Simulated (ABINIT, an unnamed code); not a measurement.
# Selenium (P3_121, 3 atoms a cell): bands and cutoff in G0W0 with ABINIT

What does each rung of G0W0 on Selenium (P3_121, 3 atoms a cell) cost, and what does it buy?

Calculated with ABINIT 10.8.3; PBE and many-body steps on it, plane waves.

## (1) Set-up

Symmetry: P3_121, No. 152, trigonal system. Conventional cell: a = 4.366 Å, b = 4.366 Å, c = 4.954 Å, α = 90.00°, β = 90.00°, γ = 120.00°. Se has 2 Se at 2.37 Å nearest.

Coordinates:

```cif
data_structure
_symmetry_space_group_name_H-M 'P3_121'
_symmetry_Int_Tables_number 152
_cell_length_a 4.3662
_cell_length_b 4.3662
_cell_length_c 4.9536
_cell_angle_alpha 90.000
_cell_angle_beta 90.000
_cell_angle_gamma 120.000
_cell_volume 81.78
loop_
_atom_site_label
_atom_site_type_symbol
_atom_site_symmetry_multiplicity
_atom_site_Wyckoff_symbol
_atom_site_fract_x
_atom_site_fract_y
_atom_site_fract_z
_atom_site_occupancy
Se1 Se 3 a 0.22540 0.00000 0.33333 1
```

The cell and positions come from the Crystallography Open Database and are kept as given unless a step says otherwise.

## (2) Empty states on the mesh, 3×3×4 mesh, 308 bands

This step: ABINIT 10.8.3; DFT, PBE, plane waves, norm-conserving pseudopotentials.

The sums over transitions need many empty states on a uniform mesh; this step solves for them.

run.abi reads:

```
acell 3*1.0 Angstrom
rprim 
  4.366199999998 0.000000000000 0.000000000000
  -2.183099999999 3.781240118002 0.000000000000
  0.000000000000 0.000000000000 4.953600000000
ntypat 1
znucl 34
natom 3
typat 1 1 1
xred 
  0.225400000000 0.000000000000 0.333333333333
  0.000000000000 0.225400000000 0.666666666667
  0.774600000000 0.774600000000 -0.000000000000
pp_dirpath "pseudos"
pseudos "Se.upf"
ecut 48
ngkpt 3 3 4
nshiftk 1
shiftk 0 0 0
kptopt 1
chksymbreak 0
iscf -2
irdden 1
istwfk *1
nband 308
nbdbuf 28
tolwfr 1e-09
nstep 60
prtvol 0
indata_prefix "in"
outdata_prefix "out"
tmpdata_prefix "tmp"
```

On the command line:

```sh
> OMP_NUM_THREADS=1 mpirun -n 8 abinit run.abi > log
```

Numbers of over 12 decimals in the logs are rounded to 6 here.

Log:

```text
.Version 10.8.3 of ABINIT. v10.8.2 released Aug 2026.

 Symmetries : space group P3_1 2 1 (#152); Bravais hP (primitive hexag.)
[... echo of the input left out ...]
== DATASET  1 ==================================================================
-   mpi_nproc: 8, omp_nthreads: 1 (-1 if OMP is not activated)
-    --> not optimal distribution: autoparal keyword recommended in input file <--

--- !DatasetInfo
iteration_state: {dtset: 1, }
dimensions: {natom: 3, nkpt: 10, mband: 308, nsppol: 1, nspinor: 1, nspden: 1, mpw: 8799, }
cutoff_energies: {ecut:  48.0, pawecutdg:  -1.0, }
[...]
4.49964    4.49965    4.49975    4.52323    4.52818    4.52818    4.53087    4.55723
   4.56614    4.56615    4.56621    4.59139    4.59141    4.60599    4.60621    4.61115
   4.62251    4.62328    4.66301    4.66593
 prteigrs : prtvol=0 or 1, do not print more k-points.

== END DATASET(S) ==============================================================
================================================================================

 -outvars: echo values of variables after computation  --------
            nband         308
             nkpt          10
          spgroup         152
 [... the other variables as echoed above ...]

 Calculation completed.
```

It took 3.4 min on 8 MPI ranks of Arm Neoverse V2, shared host; peak memory 1.1 GiB.

This step gave:

```yaml
gap: 1.261 eV
k_of_the_valence_top: 0.3333, 0.3333, 0.5
k_of_the_conduction_bottom: 0.3333, 0.3333, 0.5
least_direct_gap: 1.261 eV
k_points_computed: 10
lowest_point_of_the_top_converged_band_above_the_valence_top: 111.0829 eV
```

On this mesh the gap is 1.261 eV.

The density comes from a self-consistent run that is not shown.

## (3) Screening, 3×3×4 mesh, 66 bands, screening to 76.2 eV

The RPA dielectric matrix is built and inverted for each q.

This step: RPA screening on PBE, plane waves, norm-conserving pseudopotentials.

run.abi: that of step 2 with these lines changed.

```diff
@@ -21,10 +21,11 @@
 chksymbreak 0
-iscf -2
-irdden 1
 istwfk *1
-nband 308
-nbdbuf 28
-tolwfr 1e-09
-nstep 60
-prtvol 0
+occopt 1
+irdwfk 1
+optdriver 3
+nband 66
+ecuteps 2.8
+inclvkb 2
+awtr 1
+symchi 1
 indata_prefix "in"
```

Log:

```text
.Version 10.8.3 of ABINIT. v10.8.2 released Aug 2026.

 Symmetries : space group P3_1 2 1 (#152); Bravais hP (primitive hexag.)
[... echo of the input left out ...]
== DATASET  1 ==================================================================
-   mpi_nproc: 8, omp_nthreads: 1 (-1 if OMP is not activated)

--- !DatasetInfo
iteration_state: {dtset: 1, }
dimensions: {natom: 3, nkpt: 10, mband: 66, nsppol: 1, nspinor: 1, nspden: 1, mpw: 8799, }
cutoff_energies: {ecut:  48.0, pawecutdg:  -1.0, }
electrons: {nelect:   7.20000000E+01, charge:   0.00000000E+00, occopt:   1.00000000E+00, tsmear:   1.00000000E-02, }

 SCREENING: Calculation of the susceptibility and dielectric matrices

 Based on a program developped by R.W. Godby, V. Olevano, G. Onida, and L. Reining.
 Incorporated in ABINIT by V. Olevano, G.-M. Rignanese, and M. Torrent.
.Using double precision arithmetic ; gwpc =  8

[... cell and pseudopotentials left out ...]
--------------------------------------------------------------------------------

 ==== K-mesh for the wavefunctions ====
 Number of points in the irreducible wedge :    10
[... list of points left out ...]
 Together with  6 symmetry operations and time-reversal symmetry
 yields    36 points in the full Brillouin Zone.

 ==== Q-mesh for the screening function ====
 Number of points in the irreducible wedge :    10
[... list of points left out ...]
 Together with  6 symmetry operations and time-reversal symmetry
 yields    36 points in the full Brillouin Zone.

 setmesh: FFT mesh size selected  =    32x   32x   45
          total number of points  =        46080

 vcoul_init : cutoff-mode = AUXILIARY_FUNCTION
 q-points for optical limit:   1
     1)      0.000010    0.000020    0.000030

- screening: taking advantage of time-reversal symmetry
- Maximum band index for partially occupied states nbvw = 36
- Remaining bands to be divided among processors   nbcw = 30
- Number of bands treated by each node ~3

 Number of electrons calculated from density =   72.0000; Expected =   72.0000
 average of density, n =  0.130460
 r_s =    1.2231
 omega_plasma =   34.8413 [eV]

 calculating chi0 at frequencies [eV] :
  1    0.000000E+00    0.000000E+00
  2    0.000000E+00    3.484128E+01

--------------------------------------------------------------------------------
  q-point number  1        q = ( 0.000000, 0.000000, 0.000000) [r.l.u.]
--------------------------------------------------------------------------------
[... chi0 elements left out ...]
 For q-point:  0.000010 0.000020 0.000030
  dielectric constant =  12.4029
  dielectric constant without local fields =  14.2748

  Average fulfillment of the sum rule on Im[epsilon] for q-point    1 :     16.77  [%]
[... wings left out ...]
  q-point number  2        q = ( 0.333333, 0.000000, 0.000000) [r.l.u.]
--------------------------------------------------------------------------------
[... chi0 elements left out ...]
  Average fulfillment of the sum rule on Im[epsilon] for q-point    2 :     21.32  [%]

 [... 8 further q-points ...]
```

The job ended after 26 s (8 MPI ranks; peak memory 3.4 GiB).

This step gave:

* ε∞ with local fields, on this mesh, along the program's q direction: 12.40
* the same without local fields: 14.27
* plasma frequency: 34.84 eV
* plane waves in the screening matrix: 121

Local fields lower ε∞ by 13 %. On a Γ-centred mesh this coarse the value itself is usually too large, while a short band sum pulls it down.

## (4) 66 bands, 76.2 eV

The self-energy is evaluated for the states that the input lists, and the levels follow from it, in one-shot runs by the linearised quasiparticle equation.

This step: G0W0 on PBE, plane waves, norm-conserving pseudopotentials.

run.abi: that of step 3 with these lines changed.

```diff
@@ -24,8 +24,17 @@
 irdwfk 1
-optdriver 3
+optdriver 4
 nband 66
+gwcalctyp 0
+ecutsigx 48
+symsigma 1
+nkptgw 2
+kptgw 
+  0.3333333333 0.3333333333 0.5000000000
+  0.0000000000 0.0000000000 0.0000000000
+bdgw 
+  35 39
+  34 38
 ecuteps 2.8
-inclvkb 2
-awtr 1
-symchi 1
+irdscr 1
+ppmodel 1
 indata_prefix "in"
```

Log:

```text
.Version 10.8.3 of ABINIT. v10.8.2 released Aug 2026.

 Symmetries : space group P3_1 2 1 (#152); Bravais hP (primitive hexag.)
[... echo of the input left out ...]
== DATASET  1 ==================================================================
-   mpi_nproc: 8, omp_nthreads: 1 (-1 if OMP is not activated)

--- !DatasetInfo
iteration_state: {dtset: 1, }
dimensions: {natom: 3, nkpt: 10, mband: 66, nsppol: 1, nspinor: 1, nspden: 1, mpw: 8799, }
cutoff_energies: {ecut:  48.0, pawecutdg:  -1.0, }
electrons: {nelect:   7.20000000E+01, charge:   0.00000000E+00, occopt:   1.00000000E+00, tsmear:   1.00000000E-02, }

 SIGMA: Calculation of the GW corrections

 Based on a program developped by R.W. Godby, V. Olevano, G. Onida, and L. Reining.
 Incorporated in ABINIT by V. Olevano, G.-M. Rignanese, and M. Torrent.
.Using double precision arithmetic ; gwpc =  8

[... cell and pseudopotentials left out ...]
--------------------------------------------------------------------------------

 ==== K-mesh for the wavefunctions ====
 Number of points in the irreducible wedge :    10
[... list of points left out ...]
 Together with  6 symmetry operations and time-reversal symmetry
 yields    36 points in the full Brillouin Zone.

 ==== Q-mesh for screening function ====
 Number of points in the irreducible wedge :    10
[... list of points left out ...]
 Together with  6 symmetry operations and time-reversal symmetry
 yields    36 points in the full Brillouin Zone.

 vcoul_init : cutoff-mode = AUXILIARY_FUNCTION
 q-points for optical limit:   1
     1)      0.000010    0.000020    0.000030
 setmesh: FFT mesh size selected  =    45x   45x   60
          total number of points  =       121500

 Number of electrons calculated from density =   72.0000; Expected =   72.0000
 average of density, n =  0.130460
 r_s =    1.2231
 omega_plasma =   34.8413 [eV]

 === KS Band Gaps ===
  >>>> For spin  1
   Minimum direct gap =   1.2613 [eV], located at k-point      :   0.3333  0.3333  0.5000
   Fundamental gap    =   1.2613 [eV], Top of valence bands at :   0.3333  0.3333  0.5000
                                       Bottom of conduction at :   0.3333  0.3333  0.5000
 SIGMA fundamental parameters:
 PLASMON POLE MODEL  1
 number of plane-waves for SigmaX                 8795
 number of plane-waves for SigmaC and W            121
 number of plane-waves for wavefunctions          8795
 number of bands                                    66
 number of independent spin polarizations            1
 number of spinorial components                      1
 number of k-points in IBZ                          10
 number of q-points in IBZ                          10
 number of symmetry operations                       6
 number of k-points in BZ                           36
 number of q-points in BZ                           36
 number of frequencies for dSigma/dE                 9
 frequency step for dSigma/dE [eV]                0.25
 number of omega for Sigma on real axis              0
 max omega for Sigma on real axis  [eV]           0.00
 zcut for avoiding poles [eV]                     0.10

 EPSILON^-1 parameters (SCR file):
 dimension of the eps^-1 matrix on file            121
 dimension of the eps^-1 matrix used               121
 number of plane-waves for wavefunctions          8795
 number of bands                                    66
 number of q-points in IBZ                          10
 number of frequencies                               2
 number of real frequencies                          1
 number of imag frequencies                          1

 matrix elements of self-energy operator (all in [eV])

 Perturbative Calculation

--- !SelfEnergy_ee
iteration_state: {dtset: 1, }
kpoint     : [   0.333,    0.333,    0.500, ]
spin       : 1
KS_gap     :    1.261
QP_gap     :    1.921
Delta_QP_KS:    0.659
data: !SigmaeeData |
     Band     E0 <VxcDFT>   SigX SigC(E0)      Z dSigC/dE  Sig(E)    E-E0       E
       35   4.066 -14.645 -16.399   2.259   0.789  -0.268 -14.247   0.398   4.464
       36   4.066 -14.645 -16.399   2.259   0.789  -0.268 -14.247   0.398   4.464
       37   5.327 -14.118 -10.310  -2.479   0.796  -0.256 -13.060   1.058   6.385
       38   7.003 -14.216  -9.793  -2.867   0.790  -0.266 -12.987   1.229   8.232
       39   7.003 -14.216  -9.793  -2.867   0.790  -0.266 -12.987   1.229   8.232

--- !SelfEnergy_ee
iteration_state: {dtset: 1, }
kpoint     : [   0.000,    0.000,    0.000, ]
spin       : 1
KS_gap     :    2.305
QP_gap     :    3.169
Delta_QP_KS:    0.865
data: !SigmaeeData |
     Band     E0 <VxcDFT>   SigX SigC(E0)      Z dSigC/dE  Sig(E)    E-E0       E
       34   2.240 -13.218 -16.259   3.188   0.770  -0.299 -13.105   0.113   2.353
       35   2.240 -13.218 -16.259   3.188   0.770  -0.299 -13.105   0.113   2.353
       36   3.873 -14.174 -16.657   2.849   0.782  -0.278 -13.887   0.287   4.160
       37   6.177 -14.128  -9.811  -2.860   0.790  -0.265 -12.977   1.151   7.329
       38   6.177 -14.128  -9.811  -2.860   0.790  -0.265 -12.977   1.151   7.329

== END DATASET(S) ==============================================================
================================================================================

 -outvars: echo values of variables after computation  --------
           etotal      0.0000000000E+00
            nband          66
             nkpt          10
          spgroup         152
 [... the other variables as echoed above ...]

 Calculation completed.
```

Wall time 3.9 s (8 MPI ranks); peak memory 1.8 GiB.

This step gave:

```yaml
g0w0_gap_on_the_points_computed: 1.921 eV
starting_gap_on_the_mesh: 1.261 eV
k_of_the_valence_top: 0.3333, 0.3333, 0.5
k_of_the_conduction_bottom: 0.3333, 0.3333, 0.5
z_at_the_valence_top: 0.789
z_at_the_conduction_bottom: 0.796
least_direct_g0w0_gap_on_the_computed_points: 1.921 eV
```

The gap on the mesh goes from 1.26 eV to 1.92 eV, a correction of +0.66 eV.

## (5) Screening, 3×3×4 mesh, 135 bands, screening to 141.5 eV

This step: RPA screening on PBE, plane waves, norm-conserving pseudopotentials.

run.abi: that of step 4 with these lines changed.

```diff
@@ -24,17 +24,8 @@
 irdwfk 1
-optdriver 4
-nband 66
-gwcalctyp 0
-ecutsigx 48
-symsigma 1
-nkptgw 2
-kptgw 
-  0.3333333333 0.3333333333 0.5000000000
-  0.0000000000 0.0000000000 0.0000000000
-bdgw 
-  35 39
-  34 38
-ecuteps 2.8
-irdscr 1
-ppmodel 1
+optdriver 3
+nband 135
+ecuteps 5.2
+inclvkb 2
+awtr 1
+symchi 1
 indata_prefix "in"
```

Log:

```text
.Version 10.8.3 of ABINIT. v10.8.2 released Aug 2026.

 Symmetries : space group P3_1 2 1 (#152); Bravais hP (primitive hexag.)
[... echo of the input left out ...]
== DATASET  1 ==================================================================
-   mpi_nproc: 8, omp_nthreads: 1 (-1 if OMP is not activated)

--- !DatasetInfo
iteration_state: {dtset: 1, }
dimensions: {natom: 3, nkpt: 10, mband: 135, nsppol: 1, nspinor: 1, nspden: 1, mpw: 8799, }
cutoff_energies: {ecut:  48.0, pawecutdg:  -1.0, }
electrons: {nelect:   7.20000000E+01, charge:   0.00000000E+00, occopt:   1.00000000E+00, tsmear:   1.00000000E-02, }

 SCREENING: Calculation of the susceptibility and dielectric matrices

 Based on a program developped by R.W. Godby, V. Olevano, G. Onida, and L. Reining.
 Incorporated in ABINIT by V. Olevano, G.-M. Rignanese, and M. Torrent.
.Using double precision arithmetic ; gwpc =  8

[... cell and pseudopotentials left out ...]
--------------------------------------------------------------------------------

 ==== K-mesh for the wavefunctions ====
 Number of points in the irreducible wedge :    10
[... list of points left out ...]
 Together with  6 symmetry operations and time-reversal symmetry
 yields    36 points in the full Brillouin Zone.

 ==== Q-mesh for the screening function ====
 Number of points in the irreducible wedge :    10
[... list of points left out ...]
 Together with  6 symmetry operations and time-reversal symmetry
 yields    36 points in the full Brillouin Zone.

 setmesh: FFT mesh size selected  =    32x   32x   45
          total number of points  =        46080

 vcoul_init : cutoff-mode = AUXILIARY_FUNCTION
 q-points for optical limit:   1
     1)      0.000010    0.000020    0.000030

- screening: taking advantage of time-reversal symmetry
- Maximum band index for partially occupied states nbvw = 36
- Remaining bands to be divided among processors   nbcw = 99
- Number of bands treated by each node ~12

 Number of electrons calculated from density =   72.0000; Expected =   72.0000
 average of density, n =  0.130460
 r_s =    1.2231
 omega_plasma =   34.8413 [eV]

 calculating chi0 at frequencies [eV] :
  1    0.000000E+00    0.000000E+00
  2    0.000000E+00    3.484128E+01

--------------------------------------------------------------------------------
  q-point number  1        q = ( 0.000000, 0.000000, 0.000000) [r.l.u.]
--------------------------------------------------------------------------------
[... chi0 elements left out ...]
 For q-point:  0.000010 0.000020 0.000030
  dielectric constant =  12.3850
  dielectric constant without local fields =  14.2942

  Average fulfillment of the sum rule on Im[epsilon] for q-point    1 :     29.67  [%]
[... wings left out ...]
  q-point number  2        q = ( 0.333333, 0.000000, 0.000000) [r.l.u.]
--------------------------------------------------------------------------------
[... chi0 elements left out ...]
  Average fulfillment of the sum rule on Im[epsilon] for q-point    2 :     32.24  [%]

 [... 8 further q-points ...]
```

Wall time 91 s (8 MPI ranks); peak memory 4 GiB; 12 min of CPU time.

This step gave:

| Quantity | Value |
| --- | --- |
| ε∞ with local fields, on this mesh, along the program's q direction | 12.38 |
| the same without local fields | 14.29 |
| plasma frequency | 34.84 eV |
| plane waves in the screening matrix | 315 |

[end of part 1 of 2]

[Paths, hosts, dates, memory and timing lines, banners, echoed tables and standing remarks are left out of the program output.]

[Logs are printed without paths, hosts, clocks, repeated set-up lines and the standing remarks that a program may print on its own settings, such as how far it seeks lower states.]

[Runs of the session that timed out or met a known fault of the program may be left out.]

[Hosts, paths, dates, database ids (printed as entryN), source tags and the programs' standing remarks are cut or masked in the printed files.]

[G0W0 gaps are taken among the corrected bands and points alone; a level outside them can change the order at an edge.]

[Where the unnamed code stands beside ABINIT at settings called matched, ABINIT's density can come from a denser mesh and the files from another edition; pairs whose starting gaps differed by over 0.03 eV were left out, so agreement reads better than it is.]
